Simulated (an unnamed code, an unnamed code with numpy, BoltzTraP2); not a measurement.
# Carriers in Ca2Ge, part 3 of 3

How do electrons and holes move in Ca2Ge? Find the band edges, their curvature and the transport coefficients against doping.

unnamed code; DFT LDA, scalar-relativistic, plane waves, PAW.

So far, gap on the ground-state mesh (eV): step 2 (a first look on a coarse mesh) 0.539; step 3 (relaxing cell and atoms, k-mesh 8×8×8, smearing width 0.02 eV) 0.450; step 6 (k-mesh 8×8×8, smearing width 0.01 eV, other band count) 0.450.

### 8. The same bands in BoltzTraP2 (continued)

Resolved: 1.6 or more steps of the interpolation mesh to the thermal or Fermi wavevector, and some 400 points in the thermal shell; interpolated between the rows of .condtens and .halltens to the stated doping; x, y and z agree. Transport, by row, the first 40 of 48 rows:

```csv
T (K),"doping (cm^-3, + holes)",mu - E_VBM (eV),S x (uV/K),sigma/tau x (1/(Ω m s)),kappa_e/tau x (W/(m K s)),"R_H xyz, B along z (cm³/C)",resolved by the mesh
200,-1.00e21,0.7429,-28.6,3.69e19,1.85e14,-0.00623,yes
200,-3.00e20,0.6032,-50.4,1.37e19,6.83e13,-0.0208,no
200,-1.00e20,0.53,-88.4,5.50e18,2.40e13,-0.0605,no
200,-3.00e19,0.4814,-153.9,1.69e18,7.48e12,-0.217,no
200,-1.00e19,0.4527,-227.6,5.90e17,2.46e12,-0.648,no
200,-1.00e18,0.4084,-416.3,6.14e16,2.41e11,-6.35,no
200,1.00e18,0.0981,699.4,2.91e16,8.69e10,2.54,yes
200,1.00e19,0.0583,501,2.91e17,8.73e11,0.254,yes
200,3.00e19,0.0389,406.2,8.74e17,2.63e12,0.0844,yes
200,1.00e20,0.0168,302.6,2.91e18,8.95e12,0.0252,yes
200,3.00e20,-0.0056,210.1,8.51e18,2.79e13,0.00854,yes
200,1.00e21,-0.037,125.7,2.46e19,9.06e13,0.00277,no
400,-1.00e21,0.7374,-50.7,3.69e19,3.44e14,-0.00616,yes
400,-3.00e20,0.5941,-91.3,1.36e19,1.20e14,-0.0205,yes
400,-1.00e20,0.5139,-152.8,5.11e18,4.10e13,-0.0617,no
400,-3.00e19,0.4536,-239.9,1.61e18,1.25e13,-0.209,yes
400,-1.00e19,0.4097,-327.6,5.45e17,4.34e12,-0.631,yes
400,-1.00e18,0.33,-479.7,6.05e16,1.80e12,-5.58,yes
400,1.00e18,0.2376,529.9,2.56e16,3.32e12,-0.0947,yes
400,1.00e19,0.1607,583.1,1.99e17,1.42e12,0.328,yes
400,3.00e19,0.1226,491.7,5.95e17,3.13e12,0.111,yes
400,1.00e20,0.0805,388.9,1.96e18,9.99e12,0.0336,yes
400,3.00e20,0.0409,296,5.75e18,2.95e13,0.0114,yes
400,1.00e21,-0.0064,198.1,1.76e19,9.40e13,0.00361,yes
600,-1.00e21,0.7279,-75,3.60e19,4.83e14,-0.00622,yes
600,-3.00e20,0.5784,-130.7,1.30e19,1.63e14,-0.0207,yes
600,-1.00e20,0.4879,-202.2,4.75e18,5.80e13,-0.0623,yes
600,-3.00e19,0.4131,-286.5,1.53e18,2.61e13,-0.201,yes
600,-1.00e19,0.3608,-317.3,6.33e17,2.95e13,-0.468,yes
600,-1.00e18,0.3195,-217.2,3.47e17,4.56e13,-0.699,no
600,1.00e18,0.3077,-144.9,3.09e17,5.04e13,-0.685,no
600,1.00e19,0.2691,187.7,2.84e17,5.42e13,-0.279,yes
600,3.00e19,0.2208,437.9,4.91e17,3.36e13,0.0624,yes
600,1.00e20,0.1594,425.7,1.46e18,2.01e13,0.0417,yes
600,3.00e20,0.1015,341.1,4.27e18,3.28e13,0.0149,yes
600,1.00e21,0.0348,241.1,1.34e19,9.68e13,0.00472,yes
800,-1.00e21,0.7143,-97.8,3.48e19,5.95e14,-0.00629,yes
800,-3.00e20,0.5567,-163.1,1.24e19,2.09e14,-0.0209,yes
800,-1.00e20,0.4568,-228,4.66e18,1.13e14,-0.0588,yes
800,-3.00e19,0.3863,-240.1,2.10e18,1.34e14,-0.124,yes
```

Where its mesh resolves the carriers it lies within 2 µV/K of the own sums, in the mean over directions.

### 9. Transport again, with the gap or the interpolation changed

Another number of star functions tests whether the interpolation has settled.

This step: DFT LDA, scalar-relativistic, plane waves, PAW (unnamed code with numpy post-processing).

This step gave:

* hole density-of-states mass at 300 K: 8.5 m_e, all valleys
* electron density-of-states mass at 300 K: 0.92 m_e, all valleys; rough where light

Mean of the diagonal. Seebeck coefficient against n-type doping:

```
n-type doping (cm^-3)  300 K (μV/K)  600 K (μV/K)  900 K (μV/K)
               1.0e17          -648          -188          -151
               1.0e18          -480          -214          -154
               3.0e18          -387          -258          -158
               1.0e19          -286          -315          -173
               3.0e19          -200          -285          -203
               1.0e20             -          -201          -222
               3.0e20         -69.9          -131          -175
               1.0e21         -38.6         -75.3          -108
```

Mean of the diagonal. The Seebeck coefficient by p-type doping:

```
p-type doping (cm^-3)  300 K (μV/K)  600 K (μV/K)  900 K (μV/K)
               1.0e17           796          -182          -151
               1.0e18           744          -152          -149
               3.0e18           651         -76.7          -144
               1.0e19           548           190          -125
               3.0e19           453           439         -63.2
               1.0e20           351           425           154
               3.0e20           259           340           316
               1.0e21           165           240           274
```

The hot, lightly doped rows show conduction by both carriers. Its onset is set by the gap, which a semilocal level does not get right.

Settings: bands on 14×14×14 points, 160 star functions (1 a point), sums on 50×50×50; no shift of the gap.

For p-type 1e18 cm⁻³ at 900 K the Seebeck coefficient goes from -151 to -149 µV/K.

### 10. Summary of results

- gap: 0.450 eV, direct
- valence-band maximum: X
- conduction-band minimum: X
- electron masses (mₑ): 0.341, 0.341, 0.497
- electron valleys: 3
- hole valleys: 3
- hole masses along [100], from the top branch down (mₑ): 2.37, 2.37
- hole masses along [111], from the top branch down (mₑ): 5.81, 0.252
- Seebeck coefficient at 300 K, n-type 1e19 cm⁻³ (x, y, z): -286, -286, -286 µV/K
- Seebeck coefficient at 300 K, p-type 1e19 cm⁻³ (x, y, z): 549, 549, 549 µV/K

**Reading.** Ca2Ge has a direct gap of 0.45 eV at this level, from X to X, with conductivity masses of 0.38 mₑ (from the curvature) for electrons and 1.1 mₑ (thermal average) for holes. The thermal electron mass at 300 K is 0.48 mₑ, far from the curvature value, so the band is not a simple parabola over kT or further valleys take part. The valence top is 2-fold degenerate, so holes have several branches whose masses depend on direction. At 1e20 cm⁻³ and 300 K the power factor over τ is larger for holes, by a factor of 3.9; equal relaxation times are assumed, which favours heavy bands. At low doping and high temperature, carriers excited across this gap cut the Seebeck coefficient and raise the Lorenz number. BoltzTraP2 and the finer own interpolation differ by 0 µV/K in the median over 10 shared points, 1 at most. Semilocal functionals usually give gaps that are too small, and light masses that are too light along with them. Spin–orbit coupling is left out, which can shift and split bands of the heavier elements.

Measured cost of this study's runs, whether or not they are used above (LDA, Ca2Ge, 3 atoms), all on 2 threads of Arm Neoverse V2, shared host:

| program | run | k-mesh | cutoff | dense mesh | runs | wall time |
| --- | --- | --- | --- | --- | --- | --- |
| unnamed code | SCF | 4×4×4 to 8×8×8 | 420 eV | – | 2 | 0.52 to 1.2 s each |
| unnamed code | cell relaxation | 8×8×8 | 420 eV | – | 2 | 2.7 to 4.7 s each |
| unnamed code | SCF, dense-mesh levels and bands, from a saved state | 8×8×8 | 420 eV | 8×8×8 to 14×14×14 | 2 | 2.8 to 4.7 s each |
| unnamed code | SCF and states at listed k-points, from a saved state | 8×8×8 | 420 eV | – | 1 | 5.6 s |
| BoltzTraP2 | BoltzTraP2 interpolation and integration | – | – | 8×8×8 to 14×14×14 | 2 | 2.7 to 4 s each |
| unnamed code | SCF and states at listed k-points | 8×8×8 | 420 eV | – | 4 | 1.9 to 3.4 s each |
| unnamed code | relaxation of atoms and states at listed k-points | 8×8×8 | 420 eV | – | 2 | 9.4 to 9.6 s each |
| unnamed code | relaxation of atoms (altered settings) | 8×8×8 | 420 eV | – | 1 | 8.7 s |
| unnamed code | DFPT phonons | 8×8×8 | 420 eV | – | 1 | 57 s |
| unnamed code | SCF, dense-mesh levels and bands, from a saved state (altered settings) | 8×8×8 | 160 eV to 420 eV | 6×6×6 to 10×10×10 | 2 | 1.1 to 2.5 s each |
| BoltzTraP2 | BoltzTraP2 interpolation and integration (altered settings) | – | – | 6×6×6 to 10×10×10 | 2 | 2.6 to 2.9 s each |
| unnamed code | SCF (altered settings) | 8×8×8 | 160 eV | – | 1 | 0.64 s |
| unnamed code | SCF and states at listed k-points, from a saved state (altered settings) | 8×8×8 | 160 eV | – | 3 | 0.64 to 2.3 s each |

[Launcher and loader lines and one remark on files are left out of these logs.]

[Logs are printed without paths, hosts, clocks, repeated set-up lines and the standing remarks that a program may print on its own settings, such as how far it seeks lower states.]

[Hosts, paths, dates, database ids (printed as entryN), source tags and the programs' standing remarks are cut or masked in the printed files.]
